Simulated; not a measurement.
# Tc of LaC2 (I4/mmm) from its phonons

Aim: the phonon-mediated transition temperature of LaC2 (I4/mmm) at ambient pressure, over a range of μ*. The cell shown first is a relaxed one, from steps not shown here.

Calculated with an electronic-structure code; DFT PBEsol, scalar-relativistic, plane waves, PAW; PAW set soft_1.

**What experiment says.**

“Superconductivity in La3Pt4” (2012, arxiv:1210.4624) quotes from earlier work for LaC2 (bulk crystal): superconducting transition temperature (literature Tc) 1.6 K.

## (1) The cell after earlier relaxation steps

The structure is tetragonal, space group I4/mmm (No. 139). Conventional cell: a = 3.892 Å, b = 3.892 Å, c = 6.530 Å, α = 90.00°, β = 90.00°, γ = 90.00°. La has 10 C at 2.62 to 2.83 Å nearest. Nearest to C lie 1 C at 1.29 Å and 5 La at 2.62 to 2.83 Å. Farther neighbours are not listed.

## (2) Resistivity: q 3×3×3, k 9×9×9, scattering 12×12×12

The run that gives the couplings also evaluates McMillan's and Allen and Dynes's formulas and, where asked, the Eliashberg equations, over a range of μ*.

input.yaml reads:

```yaml
crystal:
  lattice:
    - [-1.9459221729, 1.9459221729, 3.264841067]
    - [1.9459221729, -1.9459221729, 3.264841067]
    - [1.9459221729, 1.9459221729, -3.264841067]
  atoms:
    - { symbol: La, position: [0.0, 0.0, 0.0] }
    - { symbol: C, position: [0.4009557731, 0.4009557731, 0.0] }
    - { symbol: C, position: [0.5990442269, 0.5990442269, 0.0] }
kpoints:
  mp_grid: { grid: [9, 9, 9] }
hamiltonian:
  xc: pbesol
  pseudopotentials: { kind: paw, paw: { folder: soft_1 }, xc_functional: pbe }
scf:
  occupations: { method: methfessel_paxton, width: 0.2 }
output:
  eigenvalues: true
phonons:
  method: dfpt
  qmesh: [3, 3, 3]
  temperatures: { t_max: 1000, t_step: 50 }
  qpath:
    path:
      - [0.0, 0.0, 0.0]
      - [0.0, 0.0, 0.5]
      - [0.25, 0.25, 0.25]
      - [0.0, 0.5, 0.0]
      - [0.0, 0.0, 0.0]
      - [0.5, 0.5, -0.5]
    npoints: 6
  electrical_resistivity:
    mesh: [12, 12, 12]
    temperatures: [20.0, 50.0, 80.0, 100.0, 150.0, 200.0, 273.0, 300.0, 400.0, 500.0, 600.0, 800.0]
  superconductivity: { mesh: [12, 12, 12] }
```

Run with:

```bash
$ dft run input.yaml --threads 16 --pin off --max-ram 92160MiB --backend cuda --events-out ev --progress --plain --runs-dir out --max-vram 78GiB
```

Numbers of over 12 decimals in the logs are rounded to 6 here.

The program printed:

```text
Engine: dft, aarch64-unknown-linux-gnu
Pseudopotentials: kind: paw
Pseudopotential: La, paw, valence charge 11, recommended cutoff 420 eV (normal), soft_1/La.paw
Pseudopotential: C, paw, valence charge 4, recommended cutoff 420 eV (normal), soft_1/C.paw
Functional definition: PBEsol
  exchange = pbesol_x
  correlation = pbesol_c
[...]
Crystal: 3 atoms, lattice volume = 49.451 Å³
Basis set: ecut = 420 eV, 967 PW (Γ), exchange–correlation on 60×60×60 points (8 copies of the dense FFT grid, shifted against one another)
Bands: 14, of which v1, the nominal top of the filled ones, is band 10 counted from 1 (9 counted from 0)
Symmetry: 16 space group operations
k-points: 75 of 729
Non-local potential: La, projectors of the file, l = 0: 3, l = 1: 2, l = 2: 2, l = 3: 3
Non-local potential: C, projectors of the file, l = 0: 2, l = 1: 2, l = 2: 1
PAW form: soft (Blöchl's): semilocal exchange-correlation on the pseudo side does not see the compensation charge
PAW frozen core: La, regenerated for the run's functional, and the local potential with it (the file was generated under x = pbe(κ = 0.804, μ = 0.219515), c = pbe(β = 0.066725))
PAW frozen core: C, regenerated for the run's functional, and the local potential with it (the file was generated under x = pbe(κ = 0.804, μ = 0.219515), c = pbe(β = 0.066725))
PAW one-centre angular grid: La, 590 points (default); XC on 64 Gauss nodes
PAW one-centre angular grid: C, 110 points (default); XC on 64 Gauss nodes
Initial density: superposition of atomic densities (chi_scale 0.1, normalization cell, long waves kept (reshape's long-wave potential 0.00 eV rms))
Initial wavefunctions: pseudopotential atomic-orbital guess
[...]
Functional: x = pbesol(κ = 0.804, μ = 0.123457), c = pbesol(β = 0.046)
SCF iter   1: F=—  HF=-6655.942580 eV  |F-HF|=—  |Δ(HF+E_count)|=         —  Δρ=6.93e-2  dr2=2.30e0  ethr=3.10e-3  ⟨swp⟩=4.1  Hψ=4605  notcnv=0
preconditioner: auto → Kerker (q_TF=auto, 2.326 Å⁻¹)  [metal: Δε(μ)=0.033 eV  Ē_g=11.788 eV  σ=0.200 eV  W_gap=0.14  n_scr=14 (ndim 8)  ℏωp=21.8 eV  f_vac=0.000  D(μ)=1.23/eV (n_scr^D=10)]
SCF iter   2: F=—  HF=-6655.392699 eV  |F-HF|=—  |Δ(HF+E_count)|=   5.50e-1  S|Δr|=    0.00e0  Δρ=3.51e-2  dr2=5.03e-1  ethr=3.10e-3  ⟨swp⟩=2.1  Hψ=2397  notcnv=0
[...]
SCF iter  10: F=-6655.230490 eV  HF=-6655.230490 eV  |F-HF|=5.46e-12  |Δ(HF+E_count)|=  6.37e-12  S|Δr|=    0.00e0  Δρ=1.28e-7  dr2=9.70e-12  ethr=1.00e-12  ⟨swp⟩=5.8  Hψ=7173  notcnv=0
SCF 1 converged in 10 iterations: F = -6655.230490 eV  dr2 = 9.70e-12
  greatest PAW one-centre occupation: 0.971 electrons in one spin orbital (limit 2), on the La atom at site 0 (counted from 0), in its partial waves of l = 0
phonons: the bands overlap, so this run is a metal and interpolates without the dipole-dipole term. If the crystal is really an insulator or semiconductor, its LO-TO splitting is missing
[...]
NSCF: frozen V_eff on 75 k-points, pencils in batches of 32, up to order 56
[...]
NSCF: frozen V_eff on 75 k-points
[...]
DFPT response loops at q = (0, 0, 0) (fractional): preconditioner auto → Kerker (q_TF=auto, 2.326 Å⁻¹) (partly filled bands, converged f_vac=0.000); β = 1.00, the filter's whole step (`scf.mixing.beta` (0.50) is not read by the response loops under this deck's `scf.mixing.preconditioner`; to damp them name `kerker` or `kerker_dos`, under which they read `scf.mixing.beta`, and type it under 1.00, their step now; both keys bind the ground state too); Anderson in place of MSR1; while a model of the screening serves, it and β = 1 on shorter waves in the place of filter and β
[...]
NSCF: frozen V_eff on 75 k-points
[...]
DFPT response loops at q = (0, 0, 0.333333) (fractional): mixed as the last ones told, above
[...]
DFPT response loops at q = (0, 0.333333, 0) (fractional): mixed as the last ones told, above
[...]
DFPT response loops at q = (0, 0.333333, 0.333333) (fractional): mixed as the last ones told, above
[...]
DFPT response loops at q = (0.333333, 0.333333, -0.333333) (fractional): mixed as the last ones told, above
[...]
SCF 2 converged in 10 iterations: F = -6655.230490 eV  dr2 = 9.72e-12
[...]
SCF converged after 10 iterations
[...]
mean free path at 50 K (of a tensor a third of its trace): 218 nm by what each carries, 171 by the Fermi surface alone
  Hall coefficient in a weak field at 50 K (a third of the trace): -3.271e-10 m³/C (as a tensor it moves by 3.8 % between the two finest meshes); by each state's relaxation time: -3.109e-10 m³/C; by a constant relaxation time: -2.732e-10 m³/C
  mean free path at 80 K (of a tensor a third of its trace): 70.1 nm by what each carries, 59.5 by the Fermi surface alone
  Hall coefficient in a weak field at 80 K (a third of the trace): -3.052e-10 m³/C (as a tensor it moves by 3.3 % between the two finest meshes); by each state's relaxation time: -2.904e-10 m³/C; by a constant relaxation time: -2.721e-10 m³/C
  mean free path at 100 K (of a tensor a third of its trace): 45.6 nm by what each carries, 39.3 by the Fermi surface alone
  Hall coefficient in a weak field at 100 K (a third of the trace): -2.988e-10 m³/C (as a tensor it moves by 3.0 % between the two finest meshes); by each state's relaxation time: -2.844e-10 m³/C; by a constant relaxation time: -2.716e-10 m³/C
  mean free path at 150 K (of a tensor a third of its trace): 22.6 nm by what each carries, 19.8 by the Fermi surface alone
  Hall coefficient in a weak field at 150 K (a third of the trace): -2.895e-10 m³/C (as a tensor it moves by 2.5 % between the two finest meshes); by each state's relaxation time: -2.757e-10 m³/C; by a constant relaxation time: -2.711e-10 m³/C
  mean free path at 200 K (of a tensor a third of its trace): 14.7 nm by what each carries, 12.9 by the Fermi surface alone
  Hall coefficient in a weak field at 200 K (a third of the trace): -2.843e-10 m³/C (as a tensor it moves by 2.2 % between the two finest meshes); by each state's relaxation time: -2.709e-10 m³/C; by a constant relaxation time: -2.710e-10 m³/C
  mean free path at 273 K (of a tensor a third of its trace): 9.71 nm by what each carries, 8.61 by the Fermi surface alone
  Hall coefficient in a weak field at 273 K (a third of the trace): -2.809e-10 m³/C (as a tensor it moves by 2.1 % between the two finest meshes); by each state's relaxation time: -2.680e-10 m³/C; by a constant relaxation time: -2.710e-10 m³/C
  mean free path at 300 K (of a tensor a third of its trace): 8.65 nm by what each carries, 7.68 by the Fermi surface alone
  Hall coefficient in a weak field at 300 K (a third of the trace): -2.803e-10 m³/C (as a tensor it moves by 2.1 % between the two finest meshes); by each state's relaxation time: -2.675e-10 m³/C; by a constant relaxation time: -2.710e-10 m³/C
  mean free path at 400 K (of a tensor a third of its trace): 6.20 nm by what each carries, 5.51 by the Fermi surface alone
  Hall coefficient in a weak field at 400 K (a third of the trace): -2.796e-10 m³/C (as a tensor it moves by 2.2 % between the two finest meshes); by each state's relaxation time: -2.671e-10 m³/C; by a constant relaxation time: -2.712e-10 m³/C
  mean free path at 500 K (of a tensor a third of its trace): 4.86 nm by what each carries, 4.31 by the Fermi surface alone
  Hall coefficient in a weak field at 500 K (a third of the trace): -2.798e-10 m³/C (as a tensor it moves by 2.3 % between the two finest meshes); by each state's relaxation time: -2.676e-10 m³/C; by a constant relaxation time: -2.715e-10 m³/C
  mean free path at 600 K (of a tensor a third of its trace): 4.00 nm by what each carries, 3.55 by the Fermi surface alone
  Hall coefficient in a weak field at 600 K (a third of the trace): -2.805e-10 m³/C (as a tensor it moves by 2.5 % between the two finest meshes); by each state's relaxation time: -2.687e-10 m³/C; by a constant relaxation time: -2.718e-10 m³/C
  mean free path at 800 K (of a tensor a third of its trace): 2.98 nm by what each carries, 2.63 by the Fermi surface alone
  Hall coefficient in a weak field at 800 K (a third of the trace): -2.830e-10 m³/C (as a tensor it moves by 3.1 % between the two finest meshes); by each state's relaxation time: -2.717e-10 m³/C; by a constant relaxation time: -2.725e-10 m³/C
  the resistivity times a path that all electrons share, by the Fermi surface of the deck's mesh alone (a third of the trace): 1.310e-15 Ω·m²
  not converged in the mesh (λ; λ_tr; the resistivity at 20 K by 91.28 %; the resistivity at 50 K by 46.42 %; the resistivity at 80 K by 40.46 %; the resistivity at 100 K by 39.04 %; the resistivity at 150 K by 37.53 %; the resistivity at 200 K by 37.05 %; the resistivity at 273 K by 37.01 %; the resistivity at 300 K by 37.08 %; the resistivity at 400 K by 37.46 %; the resistivity at 500 K by 37.67 %; the resistivity [...]
  vibrations of 27 cells: unjudged by the run; compare a larger repeat
  the changes of the potential over all sites missed a rigid shift's by 0.00 % (the site terms' by 0.00 %)
--- Superconductivity: potentials and phonons of a 3×3×3 supercell ---
           mesh         λ    ħω_log (meV)  μ* declared at (meV)
       12×12×12    0.4897          20.907               41.846
          6×6×6    0.5803          20.838               42.201
          3×3×3    0.3837          23.933               43.448
  λ by the species' shares of the modes' patterns: La 0.2505, C 0.2391
  with the Fermi level up to 205.0 meV (the hardest mode) off, states and modes as they are: density of states 0.4103 to 0.5528 /eV of one spin and cell, λ 0.3818 to 0.5251
  transition temperature on the deck's mesh (K), isotropic and anisotropic, restricted to the Fermi surface (FSR) and over the full bandwidth (FBW), and the last with the density of states resolved in a narrower window:
        μ*   McMillan   Allen–Dynes      iso. FSR      iso. FBW    aniso. FSR    aniso. FBW  narrow window
      0.08      3.630         3.730         3.137         3.136         3.577         3.584          3.586
      0.10      2.711         2.779         2.281         2.269         2.670         2.664          2.670
      0.12      1.935         1.979         1.603         1.583         1.940         1.923          1.932
      0.13      1.601         1.636         1.325         1.301         1.636         1.613          1.623
      0.14      1.304         1.331         1.084         1.057         1.368         1.341          1.352
      0.16      0.817         0.832         0.700         0.671         0.931         0.901          0.912
      0.20      0.233         0.237         0.246         0.222         0.382         0.353          0.363
  isotope coefficients −∂ln Tc/∂ln M under μ* = 0.13, the force constants as they are, of the isotropic transitions restricted to the Fermi surface and over the full bandwidth: La 0.336 and 0.337, C -0.001 and -0.000
  gaps at the Fermi level over the full bandwidth under μ* = 0.1, 0.666 K: 0.238 to 0.556 meV
  gaps at the Fermi level over the full bandwidth under μ* = 0.13, 0.403 K: 0.129 to 0.349 meV
  gaps at the Fermi level over the full bandwidth under μ* = 0.16, 0.225 K: 0.063 to 0.204 meV
  not converged in the mesh (λ, the transition temperature): between neighbouring meshes, the two finest first, λ moves by 18.51 % and 33.88 % and the anisotropic transition temperature over the full bandwidth at μ* = 0.13 by 105.24 % and 87.36 %; converged means that the two finest part by at most 2.00 % and 5.00 %
  vibrations of 27 cells: unjudged by the run; compare a larger repeat
  the changes of the potential over all sites missed a rigid shift's by 0.00 % (the site terms' by 0.00 %)
```

Run time: 30 s. Hardware: 1 × NVIDIA GB200 with 16 threads of Arm Neoverse V2, shared host; peak memory 3.4 GiB.

Reading the cycles: dr2 is the Hartree energy of the density residual (eV), the measure of convergence; HF is the Harris–Foulkes estimate of the energy, which meets the free energy F at convergence.

Numbers from this step:

| Property | Result |
| --- | --- |
| volume per atom | 16.48 Å³/atom |
| metallic on mesh | yes |
| gap on the k-mesh | 0 eV |
| zero-point energy | 0.2174 eV/cell |
| share of imaginary modes in the plain interpolation between solved wavevectors | 0 |
| highest frequency, solved or plainly interpolated | 1653 cm⁻¹ |
| Debye temperature (second moment) | 1092 K |
| resistivity at 300 K | 17.21 μΩ cm, mean of the axes |
| coupling constant λ | 0.4897 |
| density of states at the Fermi level | 0.5199 states/eV a spin and cell |
| log mean phonon energy ħω_log | 20.91 meV |
| transport coupling constant λ_tr | 0.5224, 0.5224, 0.4662 (xx, yy, zz) |
| Drude plasma energy | 5.24, 5.24, 6.269 eV (xx, yy, zz) |
| resistivity times mean free path | 14.62, 14.62, 10.05 × 10⁻¹⁶ Ω m² (xx, yy, zz) |
| second-moment phonon energy ħω₂ | 41.85 meV |

Transition temperatures:

```tsv
μ*	McMillan Tc (K)	Allen–Dynes Tc (K)	isotropic Fermi-surface Tc (K)	isotropic full bandwidth Tc (K)	anisotropic Fermi-surface Tc (K)	anisotropic full bandwidth Tc (K)	anisotropic narrow window Tc (K)
0.08	3.63	3.73	3.14	3.14	3.58	3.58	3.59
0.1	2.71	2.78	2.28	2.27	2.67	2.66	2.67
0.12	1.94	1.98	1.6	1.58	1.94	1.92	1.93
0.13	1.6	1.64	1.33	1.3	1.64	1.61	1.62
0.14	1.3	1.33	1.08	1.06	1.37	1.34	1.35
0.16	0.817	0.832	0.7	0.671	0.931	0.901	0.912
0.2	0.233	0.237	0.246	0.222	0.382	0.353	0.363
```

## (3) Electron–phonon run: q 3×3×3, k 9×9×9, scattering 16×16×16

The next rung changes the scattering mesh, which samples the Fermi surface.

Edit input.yaml of step 2 so:

```diff
@@ -32,4 +32,4 @@
   electrical_resistivity:
-    mesh: [12, 12, 12]
+    mesh: [16, 16, 16]
     temperatures: [20.0, 50.0, 80.0, 100.0, 150.0, 200.0, 273.0, 300.0, 400.0, 500.0, 600.0, 800.0]
-  superconductivity: { mesh: [12, 12, 12] }
+  superconductivity: { mesh: [16, 16, 16] }
```

The program printed:

```text
[...]
Crystal: 3 atoms, lattice volume = 49.451 Å³
Basis set: ecut = 420 eV, 967 PW (Γ), exchange–correlation on 60×60×60 points (8 copies of the dense FFT grid, shifted against one another)
Bands: 14, of which v1, the nominal top of the filled ones, is band 10 counted from 1 (9 counted from 0)
Symmetry: 16 space group operations
k-points: 75 of 729
[...]
SCF iter   1: F=—  HF=-6655.942580 eV  |F-HF|=—  |Δ(HF+E_count)|=         —  Δρ=6.93e-2  dr2=2.30e0  ethr=3.10e-3  ⟨swp⟩=4.1  Hψ=4605  notcnv=0
[...]
SCF iter   2: F=—  HF=-6655.392699 eV  |F-HF|=—  |Δ(HF+E_count)|=   5.50e-1  S|Δr|=    0.00e0  Δρ=3.51e-2  dr2=5.03e-1  ethr=3.10e-3  ⟨swp⟩=2.1  Hψ=2397  notcnv=0
[...]
SCF iter  10: F=-6655.230490 eV  HF=-6655.230490 eV  |F-HF|=5.46e-12  |Δ(HF+E_count)|=  6.37e-12  S|Δr|=    0.00e0  Δρ=1.28e-7  dr2=9.70e-12  ethr=1.00e-12  ⟨swp⟩=5.8  Hψ=7173  notcnv=0
SCF 1 converged in 10 iterations: F = -6655.230490 eV  dr2 = 9.70e-12
[...]
NSCF: frozen V_eff on 75 k-points, pencils in batches of 32, up to order 56
[...]
NSCF: frozen V_eff on 75 k-points
[...]
SCF 2 converged in 10 iterations: F = -6655.230490 eV  dr2 = 9.72e-12
[...]
SCF converged after 10 iterations
[...]
not converged in the mesh (λ; the resistivity at 20 K by 15.40 %; the resistivity at 50 K by 8.88 %; the resistivity at 80 K by 8.23 %; the resistivity at 100 K by 8.11 %; the resistivity at 150 K by 8.38 %; the resistivity at 200 K by 8.81 %; the resistivity at 273 K by 9.33 %; the resistivity at 300 K by 9.50 %; the resistivity at 400 K by 10.02 %; the resistivity at 500 K by 10.33 %; the resistivity at 600 K by  [...]
  vibrations of 27 cells: unjudged by the run; compare a larger repeat
[...]
--- Superconductivity: potentials and phonons of a 3×3×3 supercell ---
           mesh         λ    ħω_log (meV)  μ* declared at (meV)
       16×16×16    0.4724          21.188               41.708
          8×8×8    0.4786          20.880               41.563
          4×4×4    0.4802          21.811               41.179
  λ by the species' shares of the modes' patterns: La 0.2394, C 0.2330
[...]
0.08      3.229         3.313         2.784         2.783         3.175         3.169          3.171
      0.10      2.362         2.417         1.984         1.980         2.326         2.318          2.321
      0.12      1.642         1.676         1.362         1.356         1.653         1.644          1.648
      0.13      1.337         1.364         1.110         1.104         1.376         1.367          1.372
      0.14      1.070         1.090         0.894         0.888         1.134         1.126          1.131
      0.16      0.641         0.653         0.557         0.551         0.748         0.740          0.745
      0.20      0.159         0.161         0.177         0.173         0.282         0.277          0.281
[...]
not converged in the mesh (the transition temperature): between neighbouring meshes, the two finest first, λ moves by 1.32 % and 0.33 % and the anisotropic transition temperature over the full bandwidth at μ* = 0.13 by 5.18 % and 3.43 %; converged means that the two finest part by at most 2.00 % and 5.00 %
  vibrations of 27 cells: unjudged by the run; compare a larger repeat
[...]
```

The job ended after 41 s (1 × NVIDIA GB200 with 16 threads; peak memory 3.5 GiB; 5.5 min of CPU time).

Numbers from this step:

| Property | Result |
| --- | --- |
| resistivity at 300 K | 16.51 μΩ cm, mean of the axes |
| coupling constant λ | 0.4724 |
| density of states at the Fermi level | 0.4975 states/eV a spin and cell |
| log mean phonon energy ħω_log | 21.19 meV |
| transport coupling constant λ_tr | 0.5021, 0.5021, 0.4521 (xx, yy, zz) |
| Drude plasma energy | 5.26, 5.26, 6.329 eV (xx, yy, zz) |
| resistivity times mean free path | 14.71, 14.71, 10.03 × 10⁻¹⁶ Ω m² (xx, yy, zz) |
| second-moment phonon energy ħω₂ | 41.71 meV |

Transition temperatures:

```tsv
μ*	McMillan Tc (K)	Allen–Dynes Tc (K)	isotropic Fermi-surface Tc (K)	isotropic full bandwidth Tc (K)	anisotropic Fermi-surface Tc (K)	anisotropic full bandwidth Tc (K)	anisotropic narrow window Tc (K)
0.08	3.23	3.31	2.78	2.78	3.17	3.17	3.17
0.1	2.36	2.42	1.98	1.98	2.33	2.32	2.32
0.12	1.64	1.68	1.36	1.36	1.65	1.64	1.65
0.13	1.34	1.36	1.11	1.1	1.38	1.37	1.37
0.14	1.07	1.09	0.894	0.888	1.13	1.13	1.13
0.16	0.641	0.653	0.557	0.551	0.748	0.74	0.745
0.2	0.159	0.161	0.177	0.173	0.282	0.277	0.281
```

Between step 2 and this run (scattering mesh 16×16×16) the value for the log mean phonon energy ħω_log moves from 20.9 meV to 21.2 meV.

(Part 1 of 2 ends here.)

[Logs are printed without paths, hosts, clocks, repeated set-up lines and the standing remarks that a program may print on its own settings, such as how far it seeks lower states.]

[Hosts, paths, dates, database ids (printed as entryN), source tags and the programs' standing remarks are cut or masked in the printed files.]
